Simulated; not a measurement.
## CoSb2O6: parallel and opposed starts

A self-consistent run ends on one state, which hangs on the start. Several orders of CoSb2O6 are therefore started and their energies compared.

Method: PBEsol with U = 3.5 eV on Co d; plane-wave spin-polarised DFT, collinear, default PAW files, self-consistent single point.

This is a report of a sequence of runs, with most program output left out.

### 1. The starting structure

It takes space group P4_2/mnm (No. 136, tetragonal). The conventional cell has a = 4.649 Å, b = 4.649 Å, c = 9.276 Å, α = 90.00°, β = 90.00°, γ = 90.00°. Nearest to Co lie 6 O at 2.03 to 2.07 Å. Nearest to Sb lie 6 O at 1.98 to 1.99 Å. Nearest to O lie 2 Sb at 1.99 Å and 1 Co at 2.07 Å. Nearest to O lie 2 Sb at 1.98 Å and 1 Co at 2.03 Å. Farther neighbours and most contacts between anions are not listed.

### 2. Order 1, typed as ferro ++

The first start has every moment pointing the same way.

File input.yaml:

```yaml
crystal:
  lattice:
    - [4.6495, 0.0, 0.0]
    - [0.0, 4.6495, 0.0]
    - [0.0, 0.0, 9.2763]
  atoms:
    - { symbol: Co, position: [0.0, 0.0, 0.0], spin: 3.0 }
    - { symbol: Co, position: [0.5, 0.5, 0.5], spin: 3.0 }
    - { symbol: Sb, position: [0.0, 0.0, 0.3358] }
    - { symbol: Sb, position: [0.5, 0.5, 0.8358] }
    - { symbol: Sb, position: [0.5, 0.5, 0.1642] }
    - { symbol: Sb, position: [0.0, 0.0, 0.6642] }
    - { symbol: O, position: [0.3026, 0.3026, 0.3264] }
    - { symbol: O, position: [0.1974, 0.8026, 0.8264] }
    - { symbol: O, position: [0.6974, 0.6974, 0.3264] }
    - { symbol: O, position: [0.8026, 0.1974, 0.8264] }
    - { symbol: O, position: [0.8026, 0.1974, 0.1736] }
    - { symbol: O, position: [0.6974, 0.6974, 0.6736] }
    - { symbol: O, position: [0.1974, 0.8026, 0.1736] }
    - { symbol: O, position: [0.3026, 0.3026, 0.6736] }
    - { symbol: O, position: [0.3082, 0.3082, 0.0] }
    - { symbol: O, position: [0.1918, 0.8082, 0.5] }
    - { symbol: O, position: [0.6918, 0.6918, 0.0] }
    - { symbol: O, position: [0.8082, 0.1918, 0.5] }
magnetization:
  spin_polarized: true
kpoints:
  mp_grid: { grid: [6, 6, 4] }
hamiltonian:
  xc: pbesol
  hubbard:
    sites: [{ species: Co, l: d, u_eff: 3.5 }]
    projectors: ortho-atomic
scf:
  occupations: { method: fermi_dirac, width: 0.05 }
checkpoint:
  write: ground.run
  compress: false
  write_wavefunctions: false
  write_every: 100000
```

Command:

```
> dft run input.yaml --threads 32 --pin off --max-ram 92160MiB --backend cuda --events-out ev --progress --plain --runs-dir out --max-vram 78GiB
```

Wall time 5.5 s (1 × NVIDIA GB200 with 32 threads of Arm Neoverse V2, shared host); peak memory 2.6 GiB; 50 s of CPU time.

Site moment by atom:

| atom | site moment (μB) |
| --- | --- |
| Co1 | 2.55 |
| Co2 | 2.55 |
| Sb3 | 0.00 |
| Sb4 | 0.00 |
| Sb5 | 0.00 |
| Sb6 | 0.00 |
| O7 | 0.04 |
| O8 | 0.04 |
| O9 | 0.04 |
| O10 | 0.04 |
| O11 | 0.04 |
| O12 | 0.04 |
| O13 | 0.04 |
| O14 | 0.04 |
| O15 | 0.04 |
| O16 | 0.04 |
| O17 | 0.04 |
| O18 | 0.04 |

The run ends ferromagnetic, with moments up to 2.55 μB.

### 3. Run 2 (antiferro q=(1/2,1/2,0) +−+−)

Wavevectors q are in fractions of the reciprocal vectors of the first cell as typed.

Now an order with opposed moments, at the same cutoff and smearing.

The shells start from the occupation matrices of the lowest run so far, in the hope that the orders share one orbital state.

This order needs a doubled cell of 36 atoms.

File input.yaml:

```yaml
crystal:
  lattice:
    - [9.299, 0.0, 0.0]
    - [4.6495, 4.6495, 0.0]
    - [0.0, 0.0, 9.2763]
  atoms:
    - { symbol: Co, position: [0.0, 0.0, 0.0], spin: 3.0 }
    - { symbol: Co, position: [0.5, 0.0, 0.0], spin: -3.0 }
    - { symbol: Co, position: [0.0, 0.5, 0.5], spin: 3.0 }
    - { symbol: Co, position: [0.5, 0.5, 0.5], spin: -3.0 }
    - { symbol: Sb, position: [0.0, 0.0, 0.3358] }
    - { symbol: Sb, position: [0.5, 0.0, 0.3358] }
    - { symbol: Sb, position: [0.0, 0.5, 0.8358] }
    - { symbol: Sb, position: [0.5, 0.5, 0.8358] }
[... 24 atom lines left out ...]
    - { symbol: O, position: [0.0, 0.6918, 0.0] }
    - { symbol: O, position: [0.5, 0.6918, 0.0] }
    - { symbol: O, position: [0.3082, 0.1918, 0.5] }
    - { symbol: O, position: [0.8082, 0.1918, 0.5] }
magnetization:
  spin_polarized: true
kpoints:
  mp_grid: { grid: [3, 6, 4] }
hamiltonian:
  xc: pbesol
  hubbard:
    occupation_matrices:
      a0_more:
        matrix:
          - [0.9903, 0.0, 0.0, 0.0, 0.0011]
          - [0.0, 0.9938, 0.0012, 0.0, 0.0]
          - [0.0, 0.0012, 0.9938, 0.0, 0.0]
          - [0.0, 0.0, 0.0, 0.998, 0.0]
          - [0.0011, 0.0, 0.0, 0.0, 0.9911]
      a0_less:
        matrix:
          - [0.5449, 0.0, 0.0, 0.0, 0.414]
          - [0.0, 0.5685, 0.4191, 0.0, 0.0]
          - [0.0, 0.4191, 0.5685, 0.0, 0.0]
          - [0.0, 0.0, 0.0, 0.0519, 0.0]
          - [0.414, 0.0, 0.0, 0.0, 0.5869]
      a1_more:
        matrix:
          - [0.9903, 0.0, 0.0, 0.0, -0.0011]
          - [0.0, 0.9938, -0.0012, 0.0, 0.0]
          - [0.0, -0.0012, 0.9938, 0.0, 0.0]
          - [0.0, 0.0, 0.0, 0.998, 0.0]
          - [-0.0011, 0.0, 0.0, 0.0, 0.9911]
      a1_less:
        matrix:
          - [0.5449, 0.0, 0.0, 0.0, -0.414]
          - [0.0, 0.5685, -0.4191, 0.0, 0.0]
          - [0.0, -0.4191, 0.5685, 0.0, 0.0]
          - [0.0, 0.0, 0.0, 0.0519, 0.0]
          - [-0.414, 0.0, 0.0, 0.0, 0.5869]
    sites:
      - { site: 0, l: d, u_eff: 3.5, starting_ns: [{ spin: up, occupation_matrix: a0_more }, { spin: down, occupation_matrix: a0_less }] }
      - { site: 1, l: d, u_eff: 3.5, starting_ns: [{ spin: up, occupation_matrix: a0_less }, { spin: down, occupation_matrix: a0_more }] }
      - { site: 2, l: d, u_eff: 3.5, starting_ns: [{ spin: up, occupation_matrix: a1_more }, { spin: down, occupation_matrix: a1_less }] }
      - { site: 3, l: d, u_eff: 3.5, starting_ns: [{ spin: up, occupation_matrix: a1_less }, { spin: down, occupation_matrix: a1_more }] }
    projectors: ortho-atomic
scf:
  occupations: { method: fermi_dirac, width: 0.05 }
  lower_state_search: "off"
checkpoint:
  write: ground.run
  compress: false
  write_wavefunctions: false
  write_every: 100000
```

It took 3.3 s on 1 × NVIDIA GB200 with 32 threads; peak memory 1.8 GiB.

Site moment by element, in μB:

| element | atoms | mean | spread (r.m.s.) | least | largest |
| --- | --- | --- | --- | --- | --- |
| Co | 4 | 0.00 | 2.55 | -2.55 | 2.55 |
| Sb | 8 | 0.00 | 0.00 | 0.00 | 0.00 |
| O | 24 | 0.00 | 0.03 | -0.04 | 0.04 |

The atoms farthest from the mean of their element:

| atom | x, y, z (Å) | site moment (μB) |
| --- | --- | --- |
| Co4 | 6.97, 2.32, 4.64 | -2.55 |
| Co3 | 2.32, 2.32, 4.64 | 2.55 |
| Co2 | 4.65, 0.00, 0.00 | -2.54 |
| Co1 | 0.00, 0.00, 0.00 | 2.54 |
| O31 | 10.19, 3.76, 4.64 | 0.04 |
| O32 | 5.54, 3.76, 4.64 | -0.04 |
| O35 | 3.76, 0.89, 4.64 | 0.04 |
| O36 | 8.41, 0.89, 4.64 | -0.04 |

The run ends antiferromagnetic, with moments up to 2.55 μB, 0.0818 meV an atom above the first run in free energy.

### 4. Order 3, typed as antiferro +−

The density is converged from the given moments; the state reached depends on that start.

To compare like with like, the orbital state of the lowest run so far is carried over.

File input.yaml:

```yaml
crystal:
  lattice:
    - [4.6495, 0.0, 0.0]
    - [0.0, 4.6495, 0.0]
    - [0.0, 0.0, 9.2763]
  atoms:
    - { symbol: Co, position: [0.0, 0.0, 0.0], spin: 3.0 }
    - { symbol: Co, position: [0.5, 0.5, 0.5], spin: -3.0 }
    - { symbol: Sb, position: [0.0, 0.0, 0.3358] }
    - { symbol: Sb, position: [0.5, 0.5, 0.8358] }
    - { symbol: Sb, position: [0.5, 0.5, 0.1642] }
    - { symbol: Sb, position: [0.0, 0.0, 0.6642] }
    - { symbol: O, position: [0.3026, 0.3026, 0.3264] }
    - { symbol: O, position: [0.1974, 0.8026, 0.8264] }
    - { symbol: O, position: [0.6974, 0.6974, 0.3264] }
    - { symbol: O, position: [0.8026, 0.1974, 0.8264] }
    - { symbol: O, position: [0.8026, 0.1974, 0.1736] }
    - { symbol: O, position: [0.6974, 0.6974, 0.6736] }
    - { symbol: O, position: [0.1974, 0.8026, 0.1736] }
    - { symbol: O, position: [0.3026, 0.3026, 0.6736] }
    - { symbol: O, position: [0.3082, 0.3082, 0.0] }
    - { symbol: O, position: [0.1918, 0.8082, 0.5] }
    - { symbol: O, position: [0.6918, 0.6918, 0.0] }
    - { symbol: O, position: [0.8082, 0.1918, 0.5] }
magnetization:
  spin_polarized: true
kpoints:
  mp_grid: { grid: [6, 6, 4] }
hamiltonian:
  xc: pbesol
  hubbard:
    occupation_matrices:
      a0_more:
        matrix:
          - [0.9903, 0.0, 0.0, 0.0, 0.0011]
          - [0.0, 0.9938, 0.0012, 0.0, 0.0]
          - [0.0, 0.0012, 0.9938, 0.0, 0.0]
          - [0.0, 0.0, 0.0, 0.998, 0.0]
          - [0.0011, 0.0, 0.0, 0.0, 0.9911]
      a0_less:
        matrix:
          - [0.5449, 0.0, 0.0, 0.0, 0.414]
          - [0.0, 0.5685, 0.4191, 0.0, 0.0]
          - [0.0, 0.4191, 0.5685, 0.0, 0.0]
          - [0.0, 0.0, 0.0, 0.0519, 0.0]
          - [0.414, 0.0, 0.0, 0.0, 0.5869]
      a1_more:
        matrix:
          - [0.9903, 0.0, 0.0, 0.0, -0.0011]
          - [0.0, 0.9938, -0.0012, 0.0, 0.0]
          - [0.0, -0.0012, 0.9938, 0.0, 0.0]
          - [0.0, 0.0, 0.0, 0.998, 0.0]
          - [-0.0011, 0.0, 0.0, 0.0, 0.9911]
      a1_less:
        matrix:
          - [0.5449, 0.0, 0.0, 0.0, -0.414]
          - [0.0, 0.5685, -0.4191, 0.0, 0.0]
          - [0.0, -0.4191, 0.5685, 0.0, 0.0]
          - [0.0, 0.0, 0.0, 0.0519, 0.0]
          - [-0.414, 0.0, 0.0, 0.0, 0.5869]
    sites:
      - { site: 0, l: d, u_eff: 3.5, starting_ns: [{ spin: up, occupation_matrix: a0_more }, { spin: down, occupation_matrix: a0_less }] }
      - { site: 1, l: d, u_eff: 3.5, starting_ns: [{ spin: up, occupation_matrix: a1_less }, { spin: down, occupation_matrix: a1_more }] }
    projectors: ortho-atomic
scf:
  occupations: { method: fermi_dirac, width: 0.05 }
  lower_state_search: "off"
checkpoint:
  write: ground.run
  compress: false
  write_wavefunctions: false
  write_every: 100000
```

Wall time 3.6 s (1 × NVIDIA GB200 with 32 threads); peak memory 1.2 GiB; 36 s of CPU time.

Site moment by atom:

| atom | site moment (μB) |
| --- | --- |
| Co1 | 2.55 |
| Co2 | -2.55 |
| Sb3 | 0.00 |
| Sb4 | 0.00 |
| Sb5 | 0.00 |
| Sb6 | 0.00 |
| O7 | -0.03 |
| O8 | 0.03 |
| O9 | -0.03 |
| O10 | 0.03 |
| O11 | 0.03 |
| O12 | -0.03 |
| O13 | 0.03 |
| O14 | -0.03 |
| O15 | 0.04 |
| O16 | -0.04 |
| O17 | 0.04 |
| O18 | -0.04 |

The run ends antiferromagnetic, with moments up to 2.55 μB, 0.182 meV an atom above the first run in free energy.

### 5. Start 4: antiferro q=(0,1/2,0) +−+−

A self-consistent run from these starting moments shows which magnetic state they lead to.

To compare like with like, the orbital state of the lowest run so far is carried over.

This order needs a doubled cell of 36 atoms.

File input.yaml:

```yaml
crystal:
  lattice:
    - [4.6495, 0.0, 0.0]
    - [0.0, 9.299, 0.0]
    - [0.0, 0.0, 9.2763]
  atoms:
    - { symbol: Co, position: [0.0, 0.0, 0.0], spin: 3.0 }
    - { symbol: Co, position: [0.0, 0.5, 0.0], spin: -3.0 }
    - { symbol: Co, position: [0.5, 0.25, 0.5], spin: 3.0 }
    - { symbol: Co, position: [0.5, 0.75, 0.5], spin: -3.0 }
    - { symbol: Sb, position: [0.0, 0.0, 0.3358] }
    - { symbol: Sb, position: [0.0, 0.5, 0.3358] }
    - { symbol: Sb, position: [0.5, 0.25, 0.8358] }
    - { symbol: Sb, position: [0.5, 0.75, 0.8358] }
[... 24 atom lines left out ...]
    - { symbol: O, position: [0.6918, 0.3459, 0.0] }
    - { symbol: O, position: [0.6918, 0.8459, 0.0] }
    - { symbol: O, position: [0.8082, 0.0959, 0.5] }
    - { symbol: O, position: [0.8082, 0.5959, 0.5] }
magnetization:
  spin_polarized: true
kpoints:
  mp_grid: { grid: [6, 3, 4] }
hamiltonian:
  xc: pbesol
  hubbard:
    occupation_matrices:
      a0_more:
        matrix:
          - [0.9903, 0.0, 0.0, 0.0, 0.0011]
          - [0.0, 0.9938, 0.0012, 0.0, 0.0]
          - [0.0, 0.0012, 0.9938, 0.0, 0.0]
          - [0.0, 0.0, 0.0, 0.998, 0.0]
          - [0.0011, 0.0, 0.0, 0.0, 0.9911]
      a0_less:
        matrix:
          - [0.5449, 0.0, 0.0, 0.0, 0.414]
          - [0.0, 0.5685, 0.4191, 0.0, 0.0]
          - [0.0, 0.4191, 0.5685, 0.0, 0.0]
          - [0.0, 0.0, 0.0, 0.0519, 0.0]
          - [0.414, 0.0, 0.0, 0.0, 0.5869]
      a1_more:
        matrix:
          - [0.9903, 0.0, 0.0, 0.0, -0.0011]
          - [0.0, 0.9938, -0.0012, 0.0, 0.0]
          - [0.0, -0.0012, 0.9938, 0.0, 0.0]
          - [0.0, 0.0, 0.0, 0.998, 0.0]
          - [-0.0011, 0.0, 0.0, 0.0, 0.9911]
      a1_less:
        matrix:
          - [0.5449, 0.0, 0.0, 0.0, -0.414]
          - [0.0, 0.5685, -0.4191, 0.0, 0.0]
          - [0.0, -0.4191, 0.5685, 0.0, 0.0]
          - [0.0, 0.0, 0.0, 0.0519, 0.0]
          - [-0.414, 0.0, 0.0, 0.0, 0.5869]
    sites:
      - { site: 0, l: d, u_eff: 3.5, starting_ns: [{ spin: up, occupation_matrix: a0_more }, { spin: down, occupation_matrix: a0_less }] }
      - { site: 1, l: d, u_eff: 3.5, starting_ns: [{ spin: up, occupation_matrix: a0_less }, { spin: down, occupation_matrix: a0_more }] }
      - { site: 2, l: d, u_eff: 3.5, starting_ns: [{ spin: up, occupation_matrix: a1_more }, { spin: down, occupation_matrix: a1_less }] }
      - { site: 3, l: d, u_eff: 3.5, starting_ns: [{ spin: up, occupation_matrix: a1_less }, { spin: down, occupation_matrix: a1_more }] }
    projectors: ortho-atomic
scf:
  occupations: { method: fermi_dirac, width: 0.05 }
  lower_state_search: "off"
checkpoint:
  write: ground.run
  compress: false
  write_wavefunctions: false
  write_every: 100000
```

It took 4.8 s on 1 × NVIDIA GB200 with 32 threads; peak memory 1.7 GiB; 38 s of CPU time.

The run ends antiferromagnetic, with moments up to 2.54 μB, 0.774 meV an atom below the first run in free energy.

### 6. Order 5, typed as antiferro q=(0,0,1/2) +−+−

The shells start from the occupation matrices of the lowest run so far, in the hope that the orders share one orbital state.

The cell is doubled to 36 atoms to hold this order.

This run holds the same structure in another cell (b 9.299 → 4.649 Å, c 9.276 → 18.553 Å).

File input.yaml:

```yaml
crystal:
  lattice:
    - [4.6495, 0.0, 0.0]
    - [0.0, 4.6495, 0.0]
    - [0.0, 0.0, 18.5526]
  atoms:
    - { symbol: Co, position: [0.0, 0.0, 0.0], spin: 3.0 }
    - { symbol: Co, position: [0.0, 0.0, 0.5], spin: -3.0 }
    - { symbol: Co, position: [0.5, 0.5, 0.25], spin: 3.0 }
    - { symbol: Co, position: [0.5, 0.5, 0.75], spin: -3.0 }
    - { symbol: Sb, position: [0.0, 0.0, 0.1679] }
    - { symbol: Sb, position: [0.0, 0.0, 0.6679] }
    - { symbol: Sb, position: [0.5, 0.5, 0.4179] }
    - { symbol: Sb, position: [0.5, 0.5, 0.9179] }
[... 24 atom lines left out ...]
    - { symbol: O, position: [0.6918, 0.6918, 0.0] }
    - { symbol: O, position: [0.6918, 0.6918, 0.5] }
    - { symbol: O, position: [0.8082, 0.1918, 0.25] }
    - { symbol: O, position: [0.8082, 0.1918, 0.75] }
magnetization:
  spin_polarized: true
kpoints:
  mp_grid: { grid: [6, 6, 2] }
hamiltonian:
  xc: pbesol
  hubbard:
    occupation_matrices:
      a0_more:
        matrix:
          - [0.9898, 0.0, 0.0, 0.0, 0.0015]
          - [0.0, 0.9938, 0.0012, 0.0, 0.0]
          - [0.0, 0.0012, 0.9937, 0.0, 0.0]
          - [0.0, 0.0, 0.0, 0.998, 0.0]
          - [0.0015, 0.0, 0.0, 0.0, 0.9903]
      a0_less:
        matrix:
          - [0.5481, 0.0, 0.0, 0.0002, 0.4127]
          - [0.0, 0.5686, 0.4193, 0.0, 0.0]
          - [0.0, 0.4193, 0.5681, 0.0, 0.0]
          - [0.0002, 0.0, 0.0, 0.0519, 0.0001]
          - [0.4127, 0.0, 0.0, 0.0001, 0.5873]
      a1_more:
        matrix:
          - [0.9898, 0.0, 0.0, 0.0, -0.0015]
          - [0.0, 0.9938, -0.0012, 0.0, 0.0]
          - [0.0, -0.0012, 0.9937, 0.0, 0.0]
          - [0.0, 0.0, 0.0, 0.998, 0.0]
          - [-0.0015, 0.0, 0.0, 0.0, 0.9903]
      a1_less:
        matrix:
          - [0.5481, 0.0, 0.0, 0.0002, -0.4127]
          - [0.0, 0.5686, -0.4193, 0.0, 0.0]
          - [0.0, -0.4193, 0.5681, 0.0, 0.0]
          - [0.0002, 0.0, 0.0, 0.0519, -0.0001]
          - [-0.4127, 0.0, 0.0, -0.0001, 0.5873]
    sites:
      - { site: 0, l: d, u_eff: 3.5, starting_ns: [{ spin: up, occupation_matrix: a0_more }, { spin: down, occupation_matrix: a0_less }] }
      - { site: 1, l: d, u_eff: 3.5, starting_ns: [{ spin: up, occupation_matrix: a0_less }, { spin: down, occupation_matrix: a0_more }] }
      - { site: 2, l: d, u_eff: 3.5, starting_ns: [{ spin: up, occupation_matrix: a1_more }, { spin: down, occupation_matrix: a1_less }] }
      - { site: 3, l: d, u_eff: 3.5, starting_ns: [{ spin: up, occupation_matrix: a1_less }, { spin: down, occupation_matrix: a1_more }] }
    projectors: ortho-atomic
scf:
  occupations: { method: fermi_dirac, width: 0.05 }
  lower_state_search: "off"
checkpoint:
  write: ground.run
  compress: false
  write_wavefunctions: false
  write_every: 100000
```

The job ended after 5.1 s (1 × NVIDIA GB200 with 32 threads; peak memory 2 GiB).

The run ends antiferromagnetic, with moments up to 2.55 μB, 0.0741 meV an atom above the first run in free energy.

### 7. Run 6 (ferro ++)

An open shell under U can end in several orbital states, so this order is run again from the occupation matrices of the lowest run so far.

File input.yaml:

```yaml
crystal:
  lattice:
    - [4.6495, 0.0, 0.0]
    - [0.0, 4.6495, 0.0]
    - [0.0, 0.0, 9.2763]
  atoms:
    - { symbol: Co, position: [0.0, 0.0, 0.0], spin: 3.0 }
    - { symbol: Co, position: [0.5, 0.5, 0.5], spin: 3.0 }
    - { symbol: Sb, position: [0.0, 0.0, 0.3358] }
    - { symbol: Sb, position: [0.5, 0.5, 0.8358] }
    - { symbol: Sb, position: [0.5, 0.5, 0.1642] }
    - { symbol: Sb, position: [0.0, 0.0, 0.6642] }
    - { symbol: O, position: [0.3026, 0.3026, 0.3264] }
    - { symbol: O, position: [0.1974, 0.8026, 0.8264] }
    - { symbol: O, position: [0.6974, 0.6974, 0.3264] }
    - { symbol: O, position: [0.8026, 0.1974, 0.8264] }
    - { symbol: O, position: [0.8026, 0.1974, 0.1736] }
    - { symbol: O, position: [0.6974, 0.6974, 0.6736] }
    - { symbol: O, position: [0.1974, 0.8026, 0.1736] }
    - { symbol: O, position: [0.3026, 0.3026, 0.6736] }
    - { symbol: O, position: [0.3082, 0.3082, 0.0] }
    - { symbol: O, position: [0.1918, 0.8082, 0.5] }
    - { symbol: O, position: [0.6918, 0.6918, 0.0] }
    - { symbol: O, position: [0.8082, 0.1918, 0.5] }
magnetization:
  spin_polarized: true
kpoints:
  mp_grid: { grid: [6, 6, 4] }
hamiltonian:
  xc: pbesol
  hubbard:
    occupation_matrices:
      a0_more:
        matrix:
          - [0.9898, 0.0, 0.0, 0.0, 0.0015]
          - [0.0, 0.9938, 0.0012, 0.0, 0.0]
          - [0.0, 0.0012, 0.9937, 0.0, 0.0]
          - [0.0, 0.0, 0.0, 0.998, 0.0]
          - [0.0015, 0.0, 0.0, 0.0, 0.9903]
      a0_less:
        matrix:
          - [0.5481, 0.0, 0.0, 0.0002, 0.4127]
          - [0.0, 0.5686, 0.4193, 0.0, 0.0]
          - [0.0, 0.4193, 0.5681, 0.0, 0.0]
          - [0.0002, 0.0, 0.0, 0.0519, 0.0001]
          - [0.4127, 0.0, 0.0, 0.0001, 0.5873]
      a1_more:
        matrix:
          - [0.9898, 0.0, 0.0, 0.0, -0.0015]
          - [0.0, 0.9938, -0.0012, 0.0, 0.0]
          - [0.0, -0.0012, 0.9937, 0.0, 0.0]
          - [0.0, 0.0, 0.0, 0.998, 0.0]
          - [-0.0015, 0.0, 0.0, 0.0, 0.9903]
      a1_less:
        matrix:
          - [0.5481, 0.0, 0.0, 0.0002, -0.4127]
          - [0.0, 0.5686, -0.4193, 0.0, 0.0]
          - [0.0, -0.4193, 0.5681, 0.0, 0.0]
          - [0.0002, 0.0, 0.0, 0.0519, -0.0001]
          - [-0.4127, 0.0, 0.0, -0.0001, 0.5873]
    sites:
      - { site: 0, l: d, u_eff: 3.5, starting_ns: [{ spin: up, occupation_matrix: a0_more }, { spin: down, occupation_matrix: a0_less }] }
      - { site: 1, l: d, u_eff: 3.5, starting_ns: [{ spin: up, occupation_matrix: a1_more }, { spin: down, occupation_matrix: a1_less }] }
    projectors: ortho-atomic
scf:
  occupations: { method: fermi_dirac, width: 0.05 }
  lower_state_search: "off"
checkpoint:
  write: ground.run
  compress: false
  write_wavefunctions: false
  write_every: 100000
```

Elapsed: 3.1 s, on 1 × NVIDIA GB200 with 32 threads; peak memory 1.3 GiB.

The run ends ferromagnetic, with moments up to 2.55 μB.

It ends on the same state as the earlier run of this order.

(Part 1 of 2 ends here.)

[Logs and program files are shortened in this print: banners, set-up blocks, solver, clock and traceback lines can be left out without a mark of their own.]

[Logs are printed without paths, hosts, clocks, repeated set-up lines and the standing remarks that a program may print on its own settings, such as how far it seeks lower states.]

[Hosts, paths, dates, database ids (printed as entryN), source tags and the programs' standing remarks are cut or masked in the printed files.]

[Where a cell is said to come from a database of computed structures, the database is the Materials Project.]
